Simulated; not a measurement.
# What other settings do to the phonons of AgO (F-43m)

Wanted: the effect of changed and faulty phonon settings on AgO (F-43m).

Calculated with an electronic-structure code; DFT PBE, scalar-relativistic, plane waves, norm-conserving pseudopotentials.

## (1) The starting structure

Symmetry: F-43m, No. 216, cubic system. The conventional cell has a = 5.047 Å, b = 5.047 Å, c = 5.047 Å, α = 90.00°, β = 90.00°, γ = 90.00°. Nearest to Ag lie 4 O at 2.19 Å. O has 4 Ag at 2.19 Å nearest. Farther neighbours and most contacts between anions are not listed.

## (2) Modes at Γ

The cell comes from relaxations at this level that are not shown. The zone centre is the only wavevector solved here; it holds the modes that light can see, as far as symmetry allows. No field response is asked, since the mesh shows no gap.

File input.yaml:

```yaml
crystal:
  lattice:
    - [0.0, 2.5234791959, 2.5234791959]
    - [2.5234791959, 0.0, 2.5234791959]
    - [2.5234791959, 2.5234791959, 0.0]
  atoms:
    - { symbol: Ag, position: [0.0, 0.0, 0.0] }
    - { symbol: O, position: [0.25, 0.25, 0.25] }
kpoints:
  mp_grid: { grid: [16, 16, 16] }
hamiltonian:
  xc: pbe
  pseudopotentials: { kind: nc }
scf:
  occupations: { method: methfessel_paxton, width: 0.15 }
output:
  eigenvalues: true
phonons:
  method: dfpt
```

Run with:

```console
$ dft run input.yaml --threads 4 --pin off --max-ram 7168MiB --backend cpu --events-out ev --progress --plain --runs-dir out
```

Numbers of over 12 decimals in the logs are rounded to 6 here.

Log:

```text
zone centre: on kpoints.mp_grid the ground state, and the responses unless they are solved on pairs of k-points, stand on 349 of the mesh's 4096 k-points, reduced under 8 symmetry operations, with k and −k counted as one. Each operation leaves every solved displacement unchanged or reverses it
Engine: dft, aarch64-unknown-linux-gnu
Pseudopotentials: kind: nc
Pseudopotential: Ag, nc, valence charge 19, recommended cutoff 960 eV (normal), Ag.nc.paw
Pseudopotential: O, nc, valence charge 6, recommended cutoff 1240 eV (normal), O.nc.paw
Functional definition: PBE
  parameter kappa = 0.804
  parameter beta = 0.066725
  exchange = pbe_x(kappa = kappa, mu = beta*pi^2/3)
  correlation = pbe_c(beta = beta)
Crystal: 2 atoms, lattice volume = 32.139 Å³
Basis set: ecut = 1240 eV, 3143 PW (Γ), exchange–correlation on 90×90×90 points (8 copies of the dense FFT grid, shifted against one another)
Bands: 17, of which v1, the nominal top of the filled ones, is band 13 counted from 1 (12 counted from 0)
Symmetry: 24 space group operations
k-points: 349 of 4096 (irreducible under 8 space group operations, time reversal used)
Non-local potential: Ag, projectors of the file, l = 0: 2, l = 1: 2, l = 2: 2, l = 3: 1
Non-local potential: O, projectors of the file, l = 0: 2, l = 1: 2, l = 2: 1
Initial density: superposition of atomic densities (chi_scale 0.1, normalization cell, long waves kept (reshape's long-wave potential 0.00 eV rms))
Initial wavefunctions: pseudopotential atomic-orbital guess
Functional: x = pbe(κ = 0.804, μ = 0.219515), c = pbe(β = 0.066725)
SCF iter   1: F=—  HF=-4676.556883 eV  |F-HF|=—  |Δ(HF+E_count)|=         —  Δρ=7.20e-2  dr2=1.16e0  ethr=3.10e-3  ⟨swp⟩=5.9  Hψ=29334  notcnv=0
preconditioner: auto → LDOS  [metal: Δε(μ)=0.009 eV  Ē_g=13.184 eV  σ=0.150 eV  W_gap=0.05  n_scr=14 (ndim 8)  ℏωp=27.0 eV  f_vac=0.060  D(μ)=2.57/eV (n_scr^D=26)  β→1.0]
SCF iter   2: F=—  HF=-4676.407642 eV  |F-HF|=—  |Δ(HF+E_count)|=   1.49e-1  S|Δr|=    0.00e0  Δρ=3.65e-2  dr2=4.23e-1  ethr=3.10e-3  ⟨swp⟩=2.0  Hψ=10173  notcnv=0
SCF iter   3: F=—  HF=-4676.344583 eV  |F-HF|=—  |Δ(HF+E_count)|=   6.31e-2  S|Δr|=    0.00e0  Δρ=1.32e-2  dr2=7.01e-2  ethr=1.69e-3  ⟨swp⟩=2.0  Hψ=7381  notcnv=0
SCF iter   4: F=—  HF=-4676.332370 eV  |F-HF|=—  |Δ(HF+E_count)|=   1.22e-2  S|Δr|=    0.00e0  Δρ=8.55e-4  dr2=1.45e-4  ethr=2.80e-4  ⟨swp⟩=1.3  Hψ=8766  notcnv=0
SCF iter   5: F=—  HF=-4676.332683 eV  |F-HF|=—  |Δ(HF+E_count)|=   3.13e-4  S|Δr|=    0.00e0  Δρ=3.72e-4  dr2=2.78e-5  ethr=5.82e-7  ⟨swp⟩=2.2  Hψ=9300  notcnv=0
SCF iter   6: F=—  HF=-4676.332676 eV  |F-HF|=—  |Δ(HF+E_count)|=   7.62e-6  S|Δr|=    0.00e0  Δρ=9.12e-5  dr2=1.55e-6  ethr=1.11e-7  ⟨swp⟩=2.0  Hψ=9985  notcnv=0
SCF iter   7: F=—  HF=-4676.332795 eV  |F-HF|=—  |Δ(HF+E_count)|=   1.20e-4  S|Δr|=    0.00e0  Δρ=1.59e-5  dr2=5.15e-8  ethr=6.21e-9  ⟨swp⟩=2.3  Hψ=10115  notcnv=0
SCF iter   8: F=—  HF=-4676.332795 eV  |F-HF|=—  |Δ(HF+E_count)|=   8.38e-9  S|Δr|=    0.00e0  Δρ=6.39e-7  dr2=1.05e-10  ethr=2.06e-10  ⟨swp⟩=3.0  Hψ=10331  notcnv=0
SCF iter   9: F=-4676.332795 eV  HF=-4676.332795 eV  |F-HF|=9.09e-13  |Δ(HF+E_count)|=  1.18e-11  S|Δr|=    0.00e0  Δρ=9.42e-8  dr2=1.43e-12  ethr=1.00e-12  ⟨swp⟩=6.0  Hψ=28134  notcnv=0
SCF 1 converged in 9 iterations: F = -4676.332795 eV  dr2 = 1.43e-12
DFPT response loops at Γ: preconditioner auto → Kerker (q_TF=auto, 2.616 Å⁻¹) (partly filled bands, converged f_vac=0.116); β = 1.00, the filter's whole step (`scf.mixing.beta` (0.50) is not read by the response loops under this deck's `scf.mixing.preconditioner`; to damp them name `kerker` or `kerker_dos`, under which they read `scf.mixing.beta`, and type it under 1.00, their step now; both keys bind the ground state too); Broyden in place of MSR1
SCF converged after 9 iterations
Stability not checked: this state was not tested for a lower state beside it, because cold or Methfessel-Paxton smearing, or corrected tetrahedra, fill the levels in a way that the test cannot read (fill_not_monotonic; see scf.lower_state_search)
Free energy (F): -4676.332795 eV
Harris-Foulkes:  -4676.332795 eV  (|F-HF|=9.09e-13)
Internal energy: -4676.331701 eV  (E = F + TS)
E sigma→0 (E₀):  -4676.332521 eV
Entropy (-TS):   -0.001095 eV (-0.547 meV/atom)
Fermi energy:    8.756268 eV
--- Per-component energies (eV) ---
  E_band       = -365.352071
  E_kinetic    = 1725.194606
  E_local      = -4041.240616  (includes V_loc(G=0)·N_el)
  E_nonlocal   = -97.578776
  E_hartree    = 1350.728329
  E_xc         = -755.977016
  E_vxc        = -653.183873  (∫ρ·V_xc dr)
  E_ewald      = -2857.458228
  E_smearing   = -0.001095  (= −TS)
  E_closure    = 0.000000  (closes the sum)
  Σ components = -4676.332795   (vs F -4676.332795, Δ=0.00e0)
--- Band table (eV; the first three rows and the last of 349) ---
  k-point 0: bands = [... 9 lower, 5.9373, 9.2446, 9.5077, 9.5077, 9.5077, 22.2685, 22.2685, 22.2685]
  k-point 1: bands = [... 9 lower, 5.9331, 9.0735, 9.4861, 9.4861, 9.7201, 21.8360, 22.2946, 22.2946]
  k-point 2: bands = [... 9 lower, 5.9242, 8.7700, 9.4220, 9.4220, 10.1387, 20.8484, 22.3552, 22.3552]
  k-point 348: bands = [... 9 lower, 6.5719, 6.5816, 6.6824, 8.1709, 16.2639, 17.0316, 18.7086, 19.0902]
--- Phonons (Γ-DFPT): 2 representative perturbations + reference, on 349 of 4096 k-points (Σ response iterations 6) ---
  k mesh reduced under 8 symmetry operations, with k and −k counted as one. Each operation leaves every solved displacement unchanged or reverses it
  ASR residual: 2.262e-4 → 0.000e0 eV/Å²; symmetrization residual: 6.766e-6 eV/Å²
  ASR residual per site (eV/Å²): 2.26e-4 7.98e-5
  Γ frequencies (cm⁻¹): 0.00 0.00 0.00 166.77 166.77 166.77
  non-analytic LO–TO correction: not included (Born effective charges unavailable; polar crystals: no LO–TO splitting at Γ)
```

Wall time 56 s (4 threads of Arm Neoverse V2, shared host); peak memory 2.1 GiB.

In the SCF lines HF is the Harris–Foulkes energy and dr2 the Hartree energy of the density residual, in eV; the loop may stop once dr2 is under the threshold and the program's other checks hold. Hψ counts applications of the Hamiltonian.

This step gave:

| Property | Result |
| --- | --- |
| volume per atom | 16.07 Å³ |
| gap on the k-mesh | 0 eV |
| sum-rule residual before enforcement | 2.26e-4 eV/Å² |
| point group | -43m |
| highest optical mode at the zone centre (no LO-TO term) | 166.8 cm⁻¹ |
| lowest optical zone-centre mode | 166.8 cm⁻¹ |

Patterns of degenerate modes are one choice out of their space. The modes at Γ (shares of kinetic energy by element, %):

| mode | frequency (cm⁻¹) | symmetry | Ag % | O % |
| --- | --- | --- | --- | --- |
| 1 | 0.0 | acoustic | 87 | 13 |
| 2 | 0.0 | acoustic | 87 | 13 |
| 3 | 0.0 | acoustic | 87 | 13 |
| 4 | 166.8 | T2 | 13 | 87 |
| 5 | 166.8 | T2 | 13 | 87 |
| 6 | 166.8 | T2 | 13 | 87 |

Displacements in mode 4 (166.8 cm⁻¹), the largest set to 1:
```
Ag1  0.00 -0.15  0.00
O2   0.00  1.00 -0.02
```

Before it was imposed, the acoustic sum rule was missed by 2.3e-4 eV/Å². Small misses are needed for a sound result but don't prove that mesh and cutoff are converged. The lowest optical mode is real, 167 cm⁻¹.

## (3) Test: three SCF iterations

The change under test: three SCF iterations. The ground state may not be reached.

Changes to input.yaml since step 2:

```diff
@@ -15,2 +15,3 @@
   occupations: { method: methfessel_paxton, width: 0.15 }
+  max_iter: 3
 output:
```

Log:

```text
zone centre: on kpoints.mp_grid the ground state, and the responses unless they are solved on pairs of k-points, stand on 349 of the mesh's 4096 k-points, reduced under 8 symmetry operations, with k and −k counted as one. Each operation leaves every solved displacement unchanged or reverses it
Engine: dft, aarch64-unknown-linux-gnu
Pseudopotentials: kind: nc
Pseudopotential: Ag, nc, valence charge 19, recommended cutoff 960 eV (normal), Ag.nc.paw
Pseudopotential: O, nc, valence charge 6, recommended cutoff 1240 eV (normal), O.nc.paw
Functional definition: PBE
  parameter kappa = 0.804
  parameter beta = 0.066725
  exchange = pbe_x(kappa = kappa, mu = beta*pi^2/3)
  correlation = pbe_c(beta = beta)
Crystal: 2 atoms, lattice volume = 32.139 Å³
Basis set: ecut = 1240 eV, 3143 PW (Γ), exchange–correlation on 90×90×90 points (8 copies of the dense FFT grid, shifted against one another)
Bands: 17, of which v1, the nominal top of the filled ones, is band 13 counted from 1 (12 counted from 0)
Symmetry: 24 space group operations
k-points: 349 of 4096 (irreducible under 8 space group operations, time reversal used)
Non-local potential: Ag, projectors of the file, l = 0: 2, l = 1: 2, l = 2: 2, l = 3: 1
Non-local potential: O, projectors of the file, l = 0: 2, l = 1: 2, l = 2: 1
Initial density: superposition of atomic densities (chi_scale 0.1, normalization cell, long waves kept (reshape's long-wave potential 0.00 eV rms))
Initial wavefunctions: pseudopotential atomic-orbital guess
Functional: x = pbe(κ = 0.804, μ = 0.219515), c = pbe(β = 0.066725)
SCF iter   1: F=—  HF=-4676.560448 eV  |F-HF|=—  |Δ(HF+E_count)|=         —  Δρ=7.28e-2  dr2=1.19e0  ethr=3.10e-3  ⟨swp⟩=5.1  Hψ=66472  notcnv=0
preconditioner: auto → LDOS  [metal: Δε(μ)=0.009 eV  Ē_g=13.184 eV  σ=0.150 eV  W_gap=0.05  n_scr=14 (ndim 8)  ℏωp=27.0 eV  f_vac=0.060  D(μ)=2.57/eV (n_scr^D=26)  β→1.0]
SCF iter   2: F=—  HF=-4676.407619 eV  |F-HF|=—  |Δ(HF+E_count)|=   1.53e-1  S|Δr|=    0.00e0  Δρ=3.58e-2  dr2=4.09e-1  ethr=3.10e-3  ⟨swp⟩=5.4  Hψ=41921  notcnv=0
SCF iter   3: F=—  HF=-4676.347773 eV  |F-HF|=—  |Δ(HF+E_count)|=   5.98e-2  S|Δr|=    0.00e0  Δρ=1.34e-2  dr2=7.26e-2  ethr=1.64e-3  ⟨swp⟩=4.2  Hψ=41296  notcnv=0
Error: did not converge after 3 iterations: dr2 = 7.26e-2 (threshold 1.00e-11), under the density mixer `msr1`, which `scf.mixing.algorithm: auto` chose by the deck's other keys (type `scf.mixing.algorithm: msr1` to keep it); raise `scf.max_iter`, which need not help a stalled SCF, or adjust the mixing (`scf.mixing`) or, under a smearing, its width (`scf.occupations.width`, in either direction: another width is another result); this SCF holds its density and magnetisation to the symmetry operations that it keeps, and cannot end on a state that breaks one of them: if the state sought breaks one, re-run with `crystal.symmetry.detect: [rest of the remark cut]
```

It took 19 s on 4 threads; peak memory 0.88 GiB.

No converged result was reached; the numbers in the log don't describe the system.

The fault put into the input: too few SCF iterations.

## (4) Test: Fermi-Dirac smearing 0.25 eV

The change under test: Fermi-Dirac smearing 0.25 eV. Smearing changes how the states near the Fermi level or the gap screen a displacement. Against the base run the input also has a 2×2×2 q mesh.

input.yaml, the sections that differ from step 3:

```yaml
scf:
  occupations: { method: fermi_dirac, width: 0.25 }
phonons:
  method: dfpt
  qmesh: [2, 2, 2]
  temperatures: { t_max: 1000, t_step: 50 }
  qpath:
    path:
      - [[0.0, 0.0, 0.0], [-0.5, -0.5, 0.0], [-0.375, -0.375, 0.25]]
      - [[-0.375, 0.0, 0.375], [0.0, 0.0, 0.0], [0.0, 0.0, 0.5], [-0.5, -0.25, 0.25], [-0.5, -0.5, 0.0]]
    npoints: 10
# crystal, kpoints, hamiltonian, output: as in step 3
```

Log:

```text
band count auto-derived: 18 (N_el = 25.0; filled up to band 13; 17 by the electrons, moments and atoms)
Engine: dft, aarch64-unknown-linux-gnu
Pseudopotentials: kind: nc
Pseudopotential: Ag, nc, valence charge 19, recommended cutoff 960 eV (normal), Ag.nc.paw
Pseudopotential: O, nc, valence charge 6, recommended cutoff 1240 eV (normal), O.nc.paw
Functional definition: PBE
  parameter kappa = 0.804
  parameter beta = 0.066725
  exchange = pbe_x(kappa = kappa, mu = beta*pi^2/3)
  correlation = pbe_c(beta = beta)
Crystal: 2 atoms, lattice volume = 32.139 Å³
Basis set: ecut = 1240 eV, 3143 PW (Γ), exchange–correlation on 90×90×90 points (8 copies of the dense FFT grid, shifted against one another)
Bands: 18, of which v1, the nominal top of the filled ones, is band 13 counted from 1 (12 counted from 0)
Symmetry: 24 space group operations
k-points: 145 of 4096 (time reversal used)
Non-local potential: Ag, projectors of the file, l = 0: 2, l = 1: 2, l = 2: 2, l = 3: 1
Non-local potential: O, projectors of the file, l = 0: 2, l = 1: 2, l = 2: 1
Initial density: superposition of atomic densities (chi_scale 0.1, normalization cell, long waves kept (reshape's long-wave potential 0.00 eV rms))
Initial wavefunctions: pseudopotential atomic-orbital guess
Functional: x = pbe(κ = 0.804, μ = 0.219515), c = pbe(β = 0.066725)
SCF iter   1: F=—  HF=-4676.764171 eV  |F-HF|=—  |Δ(HF+E_count)|=         —  Δρ=7.03e-2  dr2=1.10e0  ethr=3.10e-3  ⟨swp⟩=5.9  Hψ=12681  notcnv=0
preconditioner: auto → LDOS  [metal: Δε(μ)=0.013 eV  Ē_g=14.609 eV  σ=0.250 eV  W_gap=0.01  n_scr=14 (ndim 8)  ℏωp=27.0 eV  f_vac=0.060  D(μ)=1.84/eV (n_scr^D=14)  β→1.0]
SCF iter   2: F=—  HF=-4676.601403 eV  |F-HF|=—  |Δ(HF+E_count)|=   1.63e-1  Δρ=3.09e-2  dr2=2.90e-1  ethr=3.10e-3  ⟨swp⟩=2.0  Hψ=4472  notcnv=0  defer=5
SCF iter   3: F=—  HF=-4676.556199 eV  |F-HF|=—  |Δ(HF+E_count)|=   4.52e-2  Δρ=7.24e-3  dr2=2.09e-2  ethr=1.16e-3  ⟨swp⟩=2.0  Hψ=2966  notcnv=0  defer=5
SCF iter   4: F=—  HF=-4676.553728 eV  |F-HF|=—  |Δ(HF+E_count)|=   2.47e-3  Δρ=8.57e-4  dr2=1.02e-4  ethr=8.34e-5  ⟨swp⟩=1.8  Hψ=4230  notcnv=0  defer=3
SCF iter   5: F=—  HF=-4676.553769 eV  |F-HF|=—  |Δ(HF+E_count)|=   4.03e-5  Δρ=8.29e-5  dr2=6.60e-7  ethr=4.08e-7  ⟨swp⟩=2.5  Hψ=4343  notcnv=0  defer=3
SCF iter   6: F=—  HF=-4676.553882 eV  |F-HF|=—  |Δ(HF+E_count)|=   1.14e-4  Δρ=7.27e-6  dr2=1.04e-8  ethr=2.64e-9  ⟨swp⟩=2.1  Hψ=4505  notcnv=0  defer=3
SCF iter   7: F=—  HF=-4676.553882 eV  |F-HF|=—  |Δ(HF+E_count)|=   3.22e-9  Δρ=9.71e-7  dr2=1.85e-10  ethr=4.17e-11  ⟨swp⟩=2.0  Hψ=3956  notcnv=0  defer=3
SCF iter   8: F=-4676.553882 eV  HF=-4676.553882 eV  |F-HF|=1.82e-12  |Δ(HF+E_count)|=  2.18e-11  Δρ=1.25e-7  dr2=2.21e-12  ethr=1.00e-12  ⟨swp⟩=7.1  Hψ=14337  notcnv=0
SCF 1 converged in 8 iterations: F = -4676.553882 eV  dr2 = 2.21e-12
phonons: the bands overlap, so this run is a metal and interpolates without the dipole-dipole term. If the crystal is really an insulator or semiconductor, its LO-TO splitting is missing
NSCF: frozen V_eff on 145 k-points
WARN: eigensolver did not converge in 19 slots of this pass, the one above among them; of largest residual over every band (k=36): 1 band(s) unlocked (lowest unlocked band 17, counted from 0; max residual 1.65e-2 eV among the unlocked bands, 1.65e-2 eV over every band); of lowest unlocked band (k=0): band 17
NSCF: frozen V_eff on 349 k-points
DFPT response loops at q = (0, 0, 0) (fractional): preconditioner auto → Kerker (q_TF=auto, 2.616 Å⁻¹) (partly filled bands, converged f_vac=0.116); β = 1.00, the filter's whole step (`scf.mixing.beta` (0.50) is not read by the response loops under this deck's `scf.mixing.preconditioner`; to damp them name `kerker` or `kerker_dos`, under which they read `scf.mixing.beta`, and type it under 1.00, their step now; both keys bind the ground state too); Broyden in place of MSR1
NSCF: frozen V_eff on 2196 k-points
DFPT response loops at q = (0, 0, -0.5) (fractional): mixed as the last ones told, above
phonons.qmesh, q = [0.0000, 0.0000, -0.5000]: its response loops start from zero, take more passes and end by a threshold: the memory limit or budget leaves too little room for the subspace of the ground state's own states beside the solves, or none could be made (phonons.method)
```

It took 4.4 min on 4 threads; peak memory 4.3 GiB.

The run was cut off at the time limit after its SCF cycle had converged; no result of it is taken.

The program's message: “Warning: RAYON_NUM_THREADS=4 ignored (pool sized by the plan → 4); use --threads N
Output folde”

(Continued in part 2 of 2.)

[Logs are printed without paths, hosts, clocks, repeated set-up lines and the standing remarks that a program may print on its own settings, such as how far it seeks lower states.]

[Hosts, paths, dates, database ids (printed as entryN), source tags and the programs' standing remarks are cut or masked in the printed files.]
